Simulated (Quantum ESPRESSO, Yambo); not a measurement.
# Quasiparticle gap of Mg2Ge (Fm-3m) in Yambo, part 2 of 3

Aim: the G0W0 gap of Mg2Ge (Fm-3m) on PBE, step by step.

Quantum ESPRESSO 7.5 and Yambo 5.3.0; PBE and many-body steps on it, plane waves. Known limits of the many-body steps: not at the basis limit; no spin-orbit coupling; coarse k mesh.

So far. Step 2 (Ground state): The gap is indirect, with the least direct gap 0.91 eV higher. Step 3 (Bands along the symmetry lines): The gap is 0.135 eV, as in the run before at this level.

The database entry behind the starting cell differs from later determinations by our own check (0.1 to 0.3 % short, probably kX units), so it need not match the best structure at ambient conditions.

**4. Empty states on the mesh, 4×4×4 mesh, 89 bands**

Level of this step: DFT, PBE, plane waves, norm-conserving pseudopotentials (Quantum ESPRESSO).

The sums over transitions need many empty states on a uniform mesh; this step solves for them.

Input file pw.in:

```
&control
  calculation = 'nscf'
  prefix = 'x'
  outdir = 'o'
  pseudo_dir = 'pseudo'
/
&system
  ibrav = 0
  nat = 3
  ntyp = 2
  ecutwfc = 116.0
  nbnd = 89
  force_symmorphic = .true.
/
&electrons
  conv_thr = 1e-9
  electron_maxstep = 80
  diago_full_acc = .true.
  diago_thr_init = 5e-6
/
ATOMIC_SPECIES
  Mg 24.305 Mg.upf
  Ge 72.63 Ge.upf
CELL_PARAMETERS angstrom
  0.0000000000 3.1890000000 3.1890000000
  3.1890000000 0.0000000000 3.1890000000
  3.1890000000 3.1890000000 -0.0000000000
ATOMIC_POSITIONS crystal
  Mg 0.2500000000 0.2500000000 0.2500000000
  Mg 0.7500000000 0.7500000000 0.7500000000
  Ge 0.0000000000 0.0000000000 0.0000000000
K_POINTS automatic
  4 4 4 0 0 0
```

On the command line:

```bash
$ OMP_NUM_THREADS=1 mpirun -n 4 pw.x -nk 4 -in pw.in > pw.out
```

What it wrote:

```text
[banner, memory and clock lines left out]
Program PWSCF v.7.5 starts

     Atomic positions and unit cell read from directory:
     o/x.save/

     Message from routine setup:
     using ibrav=0 with symmetry is DISCOURAGED, use correct ibrav instead

     G-vector sticks info

     bravais-lattice index     =            0
     lattice parameter (alat)  =       8.5225  a.u.
     unit-cell volume          =     437.7137 (a.u.)^3
     number of atoms/cell      =            3
     number of atomic types    =            2
     number of electrons       =        42.00
     number of Kohn-Sham states=           89
     kinetic-energy cutoff     =     116.0000  Ry
     charge density cutoff     =     464.0000  Ry
     Exchange-correlation= PBE
                           (   1   4   3   4   0   0   0)

     celldm(1)=   8.522527  celldm(2)=   0.000000  celldm(3)=   0.000000
     celldm(4)=   0.000000  celldm(5)=   0.000000  celldm(6)=   0.000000

     crystal axes: (cart. coord. in units of alat)
               a(1) = (   0.000000   0.707107   0.707107 )
               a(2) = (   0.707107   0.000000   0.707107 )
               a(3) = (   0.707107   0.707107  -0.000000 )

     reciprocal axes: (cart. coord. in units 2 pi/alat)
               b(1) = ( -0.707107  0.707107  0.707107 )
               b(2) = (  0.707107 -0.707107  0.707107 )
               b(3) = (  0.707107  0.707107 -0.707107 )
     Pseudo is Norm-conserving, Zval = 10.0
     Generated using ONCVPSP code by D. R. Hamann
     Using radial grid of 1510 points,  4 beta functions with:
     Pseudo is Norm-conserving + core correction, Zval = 22.0
     Generated using ONCVPSP code by D. R. Hamann
     Using radial grid of 1560 points,  6 beta functions with:
     Mg               10.00    24.30500     Mg( 1.00)
     Ge               22.00    72.63000     Ge( 1.00)

     48 Sym. Ops., with inversion, found

   Cartesian axes

     site n.     atom                  positions (alat units)
         1        Mg     tau(   1) = (   0.3535534   0.3535534   0.3535534  )
         2        Mg     tau(   2) = (   1.0606602   1.0606602   1.0606602  )
         3        Ge     tau(   3) = (   0.0000000   0.0000000   0.0000000  )

     number of k points=     8
                       cart. coord. in units 2pi/alat
        k(    1) = (   0.0000000   0.0000000   0.0000000), wk =   0.0312500
        k(    2) = (   0.1767767   0.1767767  -0.1767767), wk =   0.2500000
        k(    3) = (  -0.3535534  -0.3535534   0.3535534), wk =   0.1250000
[...]
k(    7) = (  -0.7071068   0.0000000   0.0000000), wk =   0.0937500
        k(    8) = (  -0.7071068   0.3535534   0.0000000), wk =   0.1875000

     Dense  grid:    74129 G-vectors     FFT dimensions: (  60,  60,  60)

     The potential is recalculated from file :
     o/x.save/charge-density

     Starting wfcs are   23 randomized atomic wfcs +   66 random wfcs

     Band Structure Calculation

     End of band structure calculation

          k = 0.0000 0.0000 0.0000 (  9257 PWs)   bands (ev):

  -155.2769-102.4054-102.4054-102.4054 -68.6299 -68.6270 -35.4075 -35.4075
   -35.4075 -35.3938 -35.3938 -35.3938 -16.1335 -16.1335 -16.1335 -16.1154
   -16.1154  -2.2447   7.5212   7.5212   7.5212   8.5667  10.3316  10.3316
    10.3316  13.6507  13.6507  13.6739  14.5997  14.5997  14.5997  18.3910
[...]
64.8268

          k = 0.1768 0.1768-0.1768 (  9258 PWs)   bands (ev):

  -155.2769-102.4054-102.4054-102.4054 -68.6295 -68.6275 -35.4057 -35.4056
[...]
61.2143

          k =-0.3536-0.3536 0.3536 (  9264 PWs)   bands (ev):

  -155.2769-102.4054-102.4054-102.4054 -68.6285 -68.6285 -35.4012 -35.4009
[...]
51.2502  51.5717  51.5717  51.8001  51.9257  51.9257  52.5018  52.5018
    53.2276  53.7133  54.3447  55.1281  55.1281  55.8303  58.3829  59.1339
    59.1339

          k = 0.3536 0.0000 0.0000 (  9229 PWs)   bands (ev):

     [... further k-points ...]

     highest occupied, lowest unoccupied level (ev):     7.5212    7.6559

     XML data file, pseudopotentials, collected wavefunctions
```

It took 11 s on 4 MPI ranks of Arm Neoverse V1, shared host; peak memory 0.6 GiB; 43 s of CPU time.

This step gave:

- gap: 0.1347 eV
- k of the valence top: 0, 0, 0
- k of the conduction bottom: 0, -0.5, -0.5
- least direct gap: 1.045 eV
- k points computed: 8
- lowest point of the top converged band, above the valence top: 50.9920 eV

On this mesh the gap is 0.135 eV.

**5. Conversion and set-up**

This step: Yambo 5.3.0; conversion and set-up on PBE, plane waves, norm-conserving pseudopotentials.

The states are converted to the many-body program's format and the q mesh is built.

On the command line:

```bash
$ (cd o/x.save; p2y > p2y.log; mv SAVE ../..); yambo > setup.log
```

What it wrote:

```text
 Yambo, version 5.3.0

 [02] CORE Variables Setup
 =========================

  [02.01] Unit cells
  ==================

  Cell kind             :  FCC
  Atoms in the cell     :  Mg  Ge
  number of Mg atoms    :  2
  number of Ge atoms    :  1

  List of atomic masses
  Mass of Mg    :  24.30500
  Mass of Ge    :  72.63000

  List of atomic coordinates    : [cc]
  Mg1       :  3.013168  3.013168  3.013168  order 1
  Mg2       :  9.039505  9.039505  9.039505  order 2
  Ge1       :  0.000000  0.000000  0.000000  order 3

  Alat factors          :  6.026337  6.026337  6.026337 [a.u.]
  Direct lattice volume :  437.7137 [a.u.]
  Direct lattice vectors:  A[ 1 ]  A[ 2 ]  A[ 3 ]
   A[ 1 ]:  0.000000  1.000000  1.000000  [iru]
   0.000000  6.026337  6.026337  [cc]
   A[ 2 ]:  1.000000  0.000000  1.000000  [iru]
   6.026337  0.000000  6.026337  [cc]
   A[ 3 ]:  1.000000  1.000000 -0.000000  [iru]
   6.026337  6.026337 -0.000000  [cc]

  Recip. lattice volume :  0.566695 [a.u.]
  Recip. lattice vectors:  B[ 1 ]  B[ 2 ]  B[ 3 ]
   B[ 1 ]: -0.500000  0.500000  0.500000  [iku]
  -0.521311  0.521311  0.521311  [cc]
   B[ 2 ]:  0.500000 -0.500000  0.500000  [iku]
   0.521311 -0.521311  0.521311  [cc]
   B[ 3 ]:  0.500000  0.500000 -0.500000  [iku]
   0.521311  0.521311 -0.521311  [cc]

  [02.02] Symmetries
  ==================

  Inversion symmetry    : yes
  Spatial inversion     : yes
  Inversion index       :  25
  K-space Time-reversal : no
  Magnetic symmetries   : no
  Group table correct   : yes
  Symmetries units      :  [cc]

   [S  1]:   1.0000      0.34643E-16  0.34643E-16  0.34643E-16   1.0000     -0.34643E-16 -0.34643E-16 -0.34643E-16   1.0000
   [S  2]:  -1.0000     -0.34643E-16  0.34643E-16 -0.34643E-16  -1.0000     -0.34643E-16  0.34643E-16  0.34643E-16   1.0000
   [S  3]:  -1.0000      0.34643E-16 -0.34643E-16 -0.34643E-16   1.0000      0.34643E-16  0.34643E-16 -0.34643E-16  -1.0000
[...]
[... 36 further rows ...]
   [S 47]:  0.34643E-16   1.0000     -0.34643E-16 -0.34643E-16  0.34643E-16  -1.0000       1.0000     -0.34643E-16  0.34643E-16
   [S 48]:  0.34643E-16  -1.0000      0.34643E-16 -0.34643E-16 -0.34643E-16   1.0000       1.0000      0.34643E-16 -0.34643E-16

  [02.03] Reciprocal space
  ========================

  nG shells         :   572
  nG charge         :   74129
  nG WFs            :  10807
  nC WFs            :   9272
  G-vecs. in first 57 shells:  [ Number ]
     1    9   15   27   51   59   65   89  113
    137   169   181   229   259   283   307   331   339
    387   411   459   531   537   561   609   645   701
[...]
2109  2133  2229
  ...
  Shell energy in first 57 shells:  [ mHa ]
[...]
14131.8      14539.4      14675.3      15626.5      15762.3      16305.9      16713.5      17392.9      17800.6
[...]
K/Q-points units:
  rlu = crystal or reduced units; cc = cartesian coordinates; iku = interal k-units

  K [1]          [rlu]:  0.000000  0.000000  0.000000
         WF components:   9257
  K [2]          [rlu]: -0.90851E-17  0.47927E-17  0.25000
         WF components:   9258
  K [3]          [rlu]:  0.15901E-16  0.15901E-16 -0.50000
         WF components:   9264
  K [4]          [rlu]: -0.10433E-16  0.25000      0.25000
         WF components:   9229
  K [5]          [rlu]:  0.23852E-16  0.25000     -0.50000
         WF components:   9232
  [... 2 further k-points ...]
  K [8]          [rlu]:  0.250000 -0.500000 -0.250000
         WF components:   9224

  [02.05] Energies & Occupations
  ==============================

  [X] === General ===
  [X] Electronic Temperature                        :  0.000000  0.000000 [eV K]
  [X] Bosonic    Temperature                        :  0.000000  0.000000 [eV K]
  [X] Finite Temperature mode                       : no
  [X] El. density                                   :  0.64752E+24 [cm-3]
  [X] Fermi Level                                   :  7.521219 [eV]

  [X] === Gaps and Widths ===
  [X] Conduction Band Min                           :  0.134710 [eV]
  [X] Valence Band Max                              :  0.000000 [eV]
  [X] Filled Bands                                  :  21
  [X] Empty Bands                                   :   22   89
  [X] Direct Gap                                    :  1.045468 [eV]
  [X] Direct Gap localized at k                     :  1
  [X] Indirect Gap                                  :  0.134710 [eV]
  [X] Indirect Gap between kpts                     :   1   7
  [X] Last valence band width                       :  2.717375 [eV]
  [X] 1st conduction band width                     :  2.645847 [eV]

  E @ K [1]:  [eV]
  -162.7981 -109.9266 -109.9266 -109.9266  -76.1511  -76.1482  -42.9288  -42.9288
  -42.92875 -42.91499 -42.91499 -42.91499 -23.65475 -23.65475 -23.65475 -23.63667
   -23.6367     -9.76588    -0.169600E-7 -0.377651E-8   0.00000      1.04547      2.81035      2.81035
[...]
occ @ K [1]
[...]
E @ K [2]:  [eV]
[...]
occ @ K [2]
[...]
E @ K [3]:  [eV]
[...]
occ @ K [3]
[...]
E @ K [4]:  [eV]
[...]
occ @ K [4]
[...]
E @ K [5]:  [eV]
[...]
occ @ K [5]
[...]
[... 2 further k-points ...]
  E @ K [8]:  [eV]
[...]
occ @ K [8]
[...]
0.000000  0.000000  0.000000  0.000000  0.000000  0.000000  0.000000  0.000000
   0.000000  0.000000  0.000000  0.000000  0.000000  0.000000  0.000000  0.000000

 [03] Transferred momenta grid and indexing
 ==========================================

 IBZ Q-points                                      :   8
 BZ  Q-points                                      :   64

 K/Q-points units:
 rlu = crystal or reduced units; cc = cartesian coordinates; iku = interal k-units

 Q [1]          [rlu]:  0.000000  0.000000  0.000000
 Q [2]          [rlu]: -0.35706E-16 -0.79505E-17  0.25000
 Q [3]          [rlu]:  0.15901E-16  0.15901E-16 -0.50000
[...]
Q [7]          [rlu]:  0.20865E-16 -0.50000     -0.50000
 Q [8]          [rlu]:  0.250000 -0.500000 -0.250000

  [03.01] X indexes
  =================

   [03.01.01] Sigma indexes
   ========================

 [06] Game Over & Game summary
```

(Continued in part 3 of 3.)

[Paths, hosts, dates, memory and timing lines, banners, echoed tables and standing remarks are left out of the program output.]

[Logs are printed without paths, hosts, clocks, repeated set-up lines and the standing remarks that a program may print on its own settings, such as how far it seeks lower states.]

[Runs of the session that timed out or met a known fault of the program may be left out.]

[Hosts, paths, dates, database ids (printed as entryN), source tags and the programs' standing remarks are cut or masked in the printed files.]
